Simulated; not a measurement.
# Bands by layer and vacuum level of trilayer PdBi2, part 4 of 4

Aim: the bands that angle-resolved photoemission would see on trilayer PdBi2, and the vacuum level.

DFT, PBEsol, plane-wave PAW, default files, scalar-relativistic (the session's first sound run).

So far, work function, upper face (eV): step 3 (relaxation, PBEsol) 3.81; step 4 (bands by layer, PBEsol) 3.73; step 5 (with spin–orbit coupling, PBEsol spin-orbit) 3.63; step 6 (before relaxation, PBEsol) 3.81.

### 7. Constant-energy maps

Analysers record intensity over the zone at fixed energy, so the same weights are taken on a square grid of wave vectors.

File input.yaml:

```yaml
crystal:
  lattice:
    - [3.278110157, 0.0, 0.0]
    - [0.0, 3.278110157, 0.0]
    - [0.0, 0.0, 31.540342]
  atoms:
    - { symbol: Bi, position: [0.0, 0.0, 0.7568761615] }
    - { symbol: Pd, position: [0.5, 0.5, 0.7004356522] }
    - { symbol: Bi, position: [0.0, 0.0, 0.6441614017] }
    - { symbol: Bi, position: [0.5, 0.5, 0.5566139221] }
    - { symbol: Pd, position: [0.0, 0.0, 0.5] }
    - { symbol: Bi, position: [0.5, 0.5, 0.4433860779] }
    - { symbol: Bi, position: [0.0, 0.0, 0.3558385983] }
    - { symbol: Pd, position: [0.5, 0.5, 0.2995643478] }
    - { symbol: Bi, position: [0.0, 0.0, 0.2431238385] }
kpoints:
  mp_grid: { grid: [12, 12, 1] }
scf:
  occupations: { method: fermi_dirac, width: 0.05 }
  n_extra_bands: 12
hamiltonian:
  xc: pbesol
  pseudopotentials: { kind: paw }
output:
  forces: true
  write_potential: true
  volumetric_format: []
  eigenstates:
    kpoints:
      - [0.3953179, 0.3953179, 0.0]
      - [0.4709032, 0.3953179, 0.0]
      - [-0.4535116, 0.3953179, 0.0]
      - [-0.3779263, 0.3953179, 0.0]
      - [-0.302341, 0.3953179, 0.0]
      - [-0.2267558, 0.3953179, 0.0]
      # [... 37 more points ...]
      - [0.0, -0.0755853, 0.0]
      - [0.0, 0.0, 0.0]
    e_range: [-3.0, 1.5]
    unfold:
      supercell_matrix: [[1, 0, 0], [0, 1, 0], [0, 0, 1]]
      layers:
        axis: 3
        edges: [0.116302, 0.327701, 0.415422, 0.584578, 0.672298, 0.883697]
```

The run is started by

```sh
$ dft run input.yaml --threads 4 --pin off --max-ram 14336MiB --backend cpu --events-out ev --progress --plain --runs-dir out
```

Numbers of over 12 decimals in the logs are rounded to 6 here.

Output:

```text
[...]
Crystal: 9 atoms, lattice volume = 338.933 Å³
Basis set: ecut = 420 eV, 6721 PW (Γ), exchange–correlation on 48×48×432 points (8 copies of the dense FFT grid, shifted against one another)
Bands: 84, of which v1, the nominal top of the filled ones, is band 72 counted from 1 (71 counted from 0)
Symmetry: 16 space group operations
[...]
k-points: 28 of 144
[...]
SCF iter   1: F=—  HF=-94173.670255 eV  |F-HF|=—  |Δ(HF+E_count)|=         —  Δρ=6.19e-3  dr2=4.63e-1  ethr=1.77e-3  ⟨swp⟩=10.1  Hψ=10803  notcnv=0  defer=25
[...]
SCF iter   8: F=-94173.628270 eV  HF=-94173.628270 eV  |F-HF|=1.58e-8  |Δ(HF+E_count)|=   1.11e-7  Δρ=1.06e-6  dr2=5.34e-9  ethr=3.08e-11  ⟨swp⟩=9.9  Hψ=17943  notcnv=0
SCF 1 converged in 8 iterations: F = -94173.628270 eV  dr2 = 5.34e-9
[...]
SCF converged after 8 iterations
[...]
Free energy (F): -94173.628270 eV
[...]
Internal energy: -94173.591917 eV  (E = F + TS)
E sigma→0 (E₀):  -94173.610094 eV
Entropy (-TS):   -0.036352 eV (-4.039 meV/atom)
Fermi energy:    8.024449 eV
[...]
--- Forces (eV/Å), atoms counted from 1 ---
  atom   1  Bi     0.00000000     0.00000000     0.16324837
  atom   2  Pd    -0.00000000     0.00000000     0.12018971
  atom   3  Bi     0.00000000     0.00000000     0.01066850
  atom   4  Bi     0.00000000    -0.00000000    -0.11914779
  atom   5  Pd     0.00000000     0.00000000     0.00000000
  atom   6  Bi    -0.00000000     0.00000000     0.11914779
  atom   7  Bi     0.00000000     0.00000000    -0.01066850
  atom   8  Pd    -0.00000000     0.00000000    -0.12018971
  atom   9  Bi     0.00000000     0.00000000    -0.16324837
  max |Σ_I F_I| component: 8.33e-17 eV/Å
--- Band table (eV; the first three rows and the last of 28) ---
  k-point 0: bands = [... 68 lower, 8.8899, 9.7307, 9.7307, 10.1319, 10.1319, 10.6533, 10.6533, 11.1007, ... 8 higher]
  k-point 1: bands = [... 68 lower, 8.4248, 9.1812, 9.6108, 9.7474, 9.8926, 10.2853, 10.4705, 10.8142, ... 8 higher]
  k-point 2: bands = [... 68 lower, 7.1547, 7.9769, 8.3961, 8.6568, 9.3294, 9.7175, 10.1618, 10.3451, ... 8 higher]
  k-point 27: bands = [... 68 lower, 6.0190, 7.0221, 7.0221, 7.6563, 7.6563, 8.2322, 8.2322, 8.8935, ... 8 higher]
```

Elapsed: 41 s, on 4 threads of Arm Neoverse V2, shared host; peak memory 1.2 GiB; 2.7 min of CPU time.

This step gave:

```yaml
free_energy: -94173.6283 eV
energy_at_zero_smearing: -94173.6101 eV
smearing_term_ts: 0.03635 eV
fermi_energy: 8.024 eV
work_function_upper_face: 3.728 eV
work_function_lower_face: 3.728 eV
```

A(k, E = +0.00 eV), top over kx and ky. Zero: Fermi level; centre [0, 0, 0]; axes [1, 0, 0], [0, 1, 0].

Ten even steps from '0' (0.02 eV⁻¹) to '9' (2.61 eV⁻¹):
```
21142000000024112
13312000000021331
13112000000021131
41152000000025114
22221332123312222
00003910001930000
00003110001130000
00002000000020000
00001000000010000
00002000000020000
00003110001130000
00003910001930000
22221332123312222
41152000000025114
13112000000021131
13312000000021331
21142000000024112
```
Columns: kx (Å⁻¹) from -1.16 to 1.16; rows upwards: ky (Å⁻¹) from -1.16 to 1.16.

A(k, E = -0.50 eV), top over kx and ky. Zero: Fermi level; centre [0, 0, 0]; axes [1, 0, 0], [0, 1, 0].

Values in eV⁻¹, 12 rows by 16 columns, each cell a mean:
```
0.26 0.66 0.47 0.21 0.10 0.05 0.04 0.03 0.03 0.04 0.05 0.10 0.21 0.47 0.66 0.26
0.36 1.20 0.65 0.20 0.07 0.05 0.03 0.03 0.03 0.03 0.05 0.07 0.20 0.65 1.20 0.36
0.24 0.27 0.26 0.24 0.20 0.06 0.05 0.04 0.04 0.05 0.06 0.20 0.24 0.26 0.27 0.24
0.09 0.07 0.08 0.19 0.42 0.50 0.55 0.50 0.50 0.55 0.50 0.42 0.19 0.08 0.07 0.09
0.04 0.04 0.04 0.06 0.35 0.81 0.62 0.49 0.49 0.62 0.81 0.35 0.06 0.04 0.04 0.04
0.03 0.03 0.03 0.05 0.38 0.82 0.27 0.12 0.12 0.27 0.82 0.38 0.05 0.03 0.03 0.03
0.03 0.03 0.03 0.05 0.38 0.82 0.27 0.12 0.12 0.27 0.82 0.38 0.05 0.03 0.03 0.03
0.04 0.04 0.04 0.06 0.35 0.81 0.62 0.49 0.49 0.62 0.81 0.35 0.06 0.04 0.04 0.04
0.09 0.07 0.08 0.19 0.42 0.50 0.55 0.50 0.50 0.55 0.50 0.42 0.19 0.08 0.07 0.09
0.24 0.27 0.26 0.24 0.20 0.06 0.05 0.04 0.04 0.05 0.06 0.20 0.24 0.26 0.27 0.24
0.36 1.20 0.65 0.20 0.07 0.05 0.03 0.03 0.03 0.03 0.05 0.07 0.20 0.65 1.20 0.36
0.26 0.66 0.47 0.21 0.10 0.05 0.04 0.03 0.03 0.04 0.05 0.10 0.21 0.47 0.66 0.26
```
Columns: kx (Å⁻¹) from -1.16 to 1.16; rows upwards: ky (Å⁻¹) from -1.16 to 1.16.

Levels are drawn here with a half width of 0.08 eV, so heights of A(k,E) don't compare between steps with other widths.

In the map at +0.00 eV the intensity peaks 0.61 Å⁻¹ from the map's centre (the map runs past the first zone), and 15 % of the points pass 30 % of that peak; the grid step of 0.14 Å⁻¹ is coarse against sharp contours.

### 8. Spin texture

This step: DFT, PBEsol, plane-wave PAW, default files, with spin-orbit coupling.

Spinor states on a small grid round the zone centre. With an inversion centre and no moments every level is a pair of opposite spins, so no net spin is expected.

File input.yaml:

```yaml
crystal:
  lattice:
    - [3.278110157, 0.0, 0.0]
    - [0.0, 3.278110157, 0.0]
    - [0.0, 0.0, 31.540342]
  atoms:
    - { symbol: Bi, position: [0.0, 0.0, 0.7568761615] }
    - { symbol: Pd, position: [0.5, 0.5, 0.7004356522] }
    - { symbol: Bi, position: [0.0, 0.0, 0.6441614017] }
    - { symbol: Bi, position: [0.5, 0.5, 0.5566139221] }
    - { symbol: Pd, position: [0.0, 0.0, 0.5] }
    - { symbol: Bi, position: [0.5, 0.5, 0.4433860779] }
    - { symbol: Bi, position: [0.0, 0.0, 0.3558385983] }
    - { symbol: Pd, position: [0.5, 0.5, 0.2995643478] }
    - { symbol: Bi, position: [0.0, 0.0, 0.2431238385] }
kpoints:
  mp_grid: { grid: [12, 12, 1] }
  band_path:
    path:
      - [-0.1304319, -0.1304319, 0.0]
      - [-0.0978239, -0.1304319, 0.0]
      - [-0.0652159, -0.1304319, 0.0]
      - [-0.032608, -0.1304319, 0.0]
      - [0.0, -0.1304319, 0.0]
      - [0.032608, -0.1304319, 0.0]
      # [... 73 more points ...]
      - [0.0978239, 0.1304319, 0.0]
      - [0.1304319, 0.1304319, 0.0]
    npoints: 1
scf:
  occupations: { method: fermi_dirac, width: 0.05 }
  n_extra_bands: 24
hamiltonian:
  xc: pbesol
  pseudopotentials: { kind: paw_fr }
output:
  forces: true
  write_potential: true
  volumetric_format: []
  fatbands: true
magnetization:
  noncollinear: true
  spin_orbit: true
```

Output:

```text
[...]
Crystal: 9 atoms, lattice volume = 338.933 Å³
Basis set: ecut = 420 eV, 6721 PW (Γ), exchange–correlation on 48×48×432 points (8 copies of the dense FFT grid, shifted against one another)
Bands: 168, of which v1, the nominal top of the filled ones, is band 144 counted from 1 (143 counted from 0)
Symmetry: 16 space group operations + 16 with time reversal
[...]
k-points: 28 of 144
Projection manifold: j_resolved (fully-relativistic pseudo-atomic orbitals)
[...]
SCF iter   1: F=—  HF=-94431.436118 eV  |F-HF|=—  |Δ(HF+E_count)|=         —  Δρ=9.71e-2  dr2=5.32e1  dr2_m=0.00e0 (ungated)  ethr=3.10e-3  |M|=0.00e0 ∫|m|=0.00e0 μB  |m|>n=0.0e0 m-floor=0.0e0 τ_xc=0.0e0  β_m=1.00  ⟨swp⟩=9.3  Hψ=12229  notcnv=0  defer=70
[...]
SCF iter  10: F=-94424.702685 eV  HF=-94424.702685 eV  |F-HF|=3.38e-8  |Δ(HF+E_count)|=   8.55e-8  Δρ=1.76e-6  dr2=1.11e-8  dr2_m=0.00e0 (ungated)  ethr=6.94e-11  |M|=0.00e0 ∫|m|=0.00e0 μB  |m|>n=0.0e0 m-floor=0.0e0 τ_xc=0.0e0  ⟨swp⟩=21.0  Hψ=21314  notcnv=0
SCF 1 converged in 10 iterations: F = -94424.702685 eV  dr2 = 1.11e-8
[...]
SCF converged after 10 iterations
Magnetization: |M| = 0.0000 μB,  M = (+0.0000, +0.0000, +0.0000) μB
Absolute magnetization: 0.0000 μB (∫|m|)
  site 0: m = (+0.0000, +0.0000, +0.0000) μB, |m| = 0.0000 μB  (R = 1.21 Å)
  site 1: m = (+0.0000, +0.0000, +0.0000) μB, |m| = 0.0000 μB  (R = 1.20 Å)
  site 2: m = (+0.0000, +0.0000, +0.0000) μB, |m| = 0.0000 μB  (R = 1.20 Å)
  site 3: m = (+0.0000, +0.0000, +0.0000) μB, |m| = 0.0000 μB  (R = 1.21 Å)
  site 4: m = (+0.0000, +0.0000, +0.0000) μB, |m| = 0.0000 μB  (R = 1.21 Å)
  site 5: m = (+0.0000, +0.0000, +0.0000) μB, |m| = 0.0000 μB  (R = 1.21 Å)
  site 6: m = (+0.0000, +0.0000, +0.0000) μB, |m| = 0.0000 μB  (R = 1.20 Å)
  site 7: m = (+0.0000, +0.0000, +0.0000) μB, |m| = 0.0000 μB  (R = 1.20 Å)
  site 8: m = (+0.0000, +0.0000, +0.0000) μB, |m| = 0.0000 μB  (R = 1.21 Å)
Free energy (F): -94424.702685 eV
[...]
Internal energy: -94424.661164 eV  (E = F + TS)
E sigma→0 (E₀):  -94424.681924 eV
Entropy (-TS):   -0.041521 eV (-4.613 meV/atom)
Fermi energy:    7.983777 eV
[...]
--- Forces (eV/Å), atoms counted from 1 ---
  atom   1  Bi    -0.00000000     0.00000000     0.18352985
  atom   2  Pd     0.00000000     0.00000000     0.06267855
  atom   3  Bi     0.00000000     0.00000000     0.15534554
  atom   4  Bi     0.00000000     0.00000000    -0.19430528
  atom   5  Pd     0.00000000     0.00000000     0.00000000
  atom   6  Bi    -0.00000000     0.00000000     0.19430528
  atom   7  Bi     0.00000000     0.00000000    -0.15534554
  atom   8  Pd    -0.00000000     0.00000000    -0.06267855
  atom   9  Bi     0.00000000     0.00000000    -0.18352985
  max |Σ_I F_I| component: 5.55e-17 eV/Å
--- Band table (eV; the first three rows and the last of 28) ---
  k-point 0: bands = [... 140 lower, 9.4399, 9.4399, 10.1890, 10.1890, 10.5467, 10.5467, 10.5533, 10.5533, ... 20 higher]
  k-point 1: bands = [... 140 lower, 9.1000, 9.1000, 9.6933, 9.6933, 10.1489, 10.1489, 10.3203, 10.3203, ... 20 higher]
  k-point 2: bands = [... 140 lower, 8.1951, 8.1951, 8.4986, 8.4986, 9.1673, 9.1673, 9.5933, 9.5933, ... 20 higher]
  k-point 27: bands = [... 140 lower, 6.9506, 6.9506, 7.2589, 7.2589, 8.0237, 8.0237, 8.2026, 8.2026, ... 20 higher]
```

It took 18 min on 4 threads; peak memory 5.7 GiB.

Numbers from this step:

- free energy: -94424.7027 eV
- energy at zero smearing: -94424.6819 eV
- smearing term TS: 0.04152 eV
- Fermi energy: 7.984 eV
- work function, upper face: 3.635 eV
- work function, lower face: 3.635 eV

The spin that the program lists for each member of a degenerate pair is arbitrary, and the pair's sum vanishes, so no texture is drawn.

### 9. Other settings: accuracy = "high" and basis.xc_grid = 3

This step: DFT, PBEsol, plane-wave PAW, default files, scalar-relativistic; changed: accuracy = "high", basis.xc_grid = 3.

Some settings are changed to see whether the read-outs move.

File input.yaml:

```yaml
crystal:
  lattice:
    - [3.278110157, 0.0, 0.0]
    - [0.0, 3.278110157, 0.0]
    - [0.0, 0.0, 31.540342]
  atoms:
    - { symbol: Bi, position: [0.0, 0.0, 0.7568761615] }
    - { symbol: Pd, position: [0.5, 0.5, 0.7004356522] }
    - { symbol: Bi, position: [0.0, 0.0, 0.6441614017] }
    - { symbol: Bi, position: [0.5, 0.5, 0.5566139221] }
    - { symbol: Pd, position: [0.0, 0.0, 0.5] }
    - { symbol: Bi, position: [0.5, 0.5, 0.4433860779] }
    - { symbol: Bi, position: [0.0, 0.0, 0.3558385983] }
    - { symbol: Pd, position: [0.5, 0.5, 0.2995643478] }
    - { symbol: Bi, position: [0.0, 0.0, 0.2431238385] }
kpoints:
  mp_grid: { grid: [12, 12, 1] }
scf:
  occupations: { method: fermi_dirac, width: 0.05 }
  n_extra_bands: 12
hamiltonian:
  xc: pbesol
  pseudopotentials: { kind: paw }
output:
  forces: true
  write_potential: true
  volumetric_format: []
  dos:
    projected: true
    de: 0.05
    e_range: [-30, 12]
    method: { smearing: { sigma: 0.15, scheme: gaussian } }
accuracy: high
basis:
  xc_grid: 3
```

Output:

```text
[...]
Crystal: 9 atoms, lattice volume = 338.933 Å³
Basis set: ecut = 420 eV, 6721 PW (Γ), exchange–correlation on 75×75×720 points (27 copies of the dense FFT grid, shifted against one another)
Bands: 84, of which v1, the nominal top of the filled ones, is band 72 counted from 1 (71 counted from 0)
Symmetry: 16 space group operations
[...]
k-points: 28 of 144
[...]
SCF iter   1: F=—  HF=-94173.670293 eV  |F-HF|=—  |Δ(HF+E_count)|=         —  Δρ=6.19e-3  dr2=4.63e-1  ethr=1.77e-3  ⟨swp⟩=10.1  Hψ=10782  notcnv=0  defer=24
[...]
SCF iter   8: F=-94173.628271 eV  HF=-94173.628271 eV  |F-HF|=1.57e-8  |Δ(HF+E_count)|=   1.14e-7  Δρ=1.05e-6  dr2=5.11e-9  ethr=3.02e-11  ⟨swp⟩=9.8  Hψ=17950  notcnv=0
SCF 1 converged in 8 iterations: F = -94173.628271 eV  dr2 = 5.11e-9
[...]
SCF converged after 8 iterations
[...]
Free energy (F): -94173.628271 eV
[...]
Internal energy: -94173.591919 eV  (E = F + TS)
E sigma→0 (E₀):  -94173.610095 eV
Entropy (-TS):   -0.036352 eV (-4.039 meV/atom)
Fermi energy:    8.024449 eV
[...]
--- Forces (eV/Å), atoms counted from 1 ---
  atom   1  Bi     0.00000000     0.00000000     0.16324815
  atom   2  Pd    -0.00000000     0.00000000     0.12018906
  atom   3  Bi     0.00000000     0.00000000     0.01066830
  atom   4  Bi    -0.00000000    -0.00000000    -0.11914784
  atom   5  Pd     0.00000000     0.00000000     0.00000000
  atom   6  Bi    -0.00000000    -0.00000000     0.11914784
  atom   7  Bi     0.00000000     0.00000000    -0.01066830
  atom   8  Pd    -0.00000000     0.00000000    -0.12018906
  atom   9  Bi     0.00000000     0.00000000    -0.16324815
  max |Σ_I F_I| component: 3.64e-27 eV/Å
--- Band table (eV; the first three rows and the last of 28) ---
  k-point 0: bands = [... 68 lower, 8.8899, 9.7307, 9.7307, 10.1319, 10.1319, 10.6533, 10.6533, 11.1008, ... 8 higher]
  k-point 1: bands = [... 68 lower, 8.4248, 9.1812, 9.6108, 9.7474, 9.8926, 10.2853, 10.4705, 10.8142, ... 8 higher]
  k-point 2: bands = [... 68 lower, 7.1547, 7.9769, 8.3961, 8.6568, 9.3294, 9.7175, 10.1618, 10.3451, ... 8 higher]
  k-point 27: bands = [... 68 lower, 6.0190, 7.0221, 7.0221, 7.6563, 7.6563, 8.2322, 8.2322, 8.8935, ... 8 higher]
```

It took 22 s on 4 threads; peak memory 1.4 GiB.

Numbers from this step:

| Property | Result |
| --- | --- |
| free energy | -94173.6283 eV |
| energy at zero smearing | -94173.6101 eV |
| smearing term TS | 0.03635 eV |
| Fermi energy | 8.024 eV |
| share of occupied states in no projected shell | 0.0062 of the occupied states in the window |
| DOS at the Fermi level | 4.261 states/eV/cell |
| work function, upper face | 3.728 eV |
| work function, lower face | 3.728 eV |

The work function move by 0.00 eV at most against the base run, and the converged energy is the same to the last digits.

### 10. Summary of results

```
work function                                                                : 3.73 eV
Pd 4d centre of the filled part above −10 eV, from the plotted curve, middle : -3.38 eV
```

The Fermi level of trilayer PdBi2 lies 3.73 eV below the vacuum. At 21.2 eV the valence spectrum has its highest listed peaks within 10.8 eV at 1.8 eV (mixed, Pd 4d leading) and 3.3 eV (Pd 4d). At 1486.7 eV the valence spectrum has its highest listed peaks within 13 eV at 1.9 eV (Pd 4d) and 3.3 eV (Pd 4d), and the deeper Bi 5d line at 23.1 eV is higher still (without the spin–orbit splitting that a measurement shows). The shell named is the one with most of the intensity, cross sections included, not always the one with most states there. With spin-orbit coupling on, the work function moves from 3.73 to 3.63 eV. With the starting cell and positions, the work function moves from 3.73 to 3.81 eV. Semilocal functionals put filled localised shells such as Bi 5d too near the top of the filled states. Small or evenly spaced maxima in the DOS and spectra can be ripples of the k-mesh.

[Logs are printed without paths, hosts, clocks, repeated set-up lines and the standing remarks that a program may print on its own settings, such as how far it seeks lower states.]

[Hosts, paths, dates, database ids (printed as entryN), source tags and the programs' standing remarks are cut or masked in the printed files.]

[Maps of the electrostatic potential energy from the program leave out the sawtooth potential of an applied field or a dipole correction, so their vacuum need not be flat; work functions include it.]
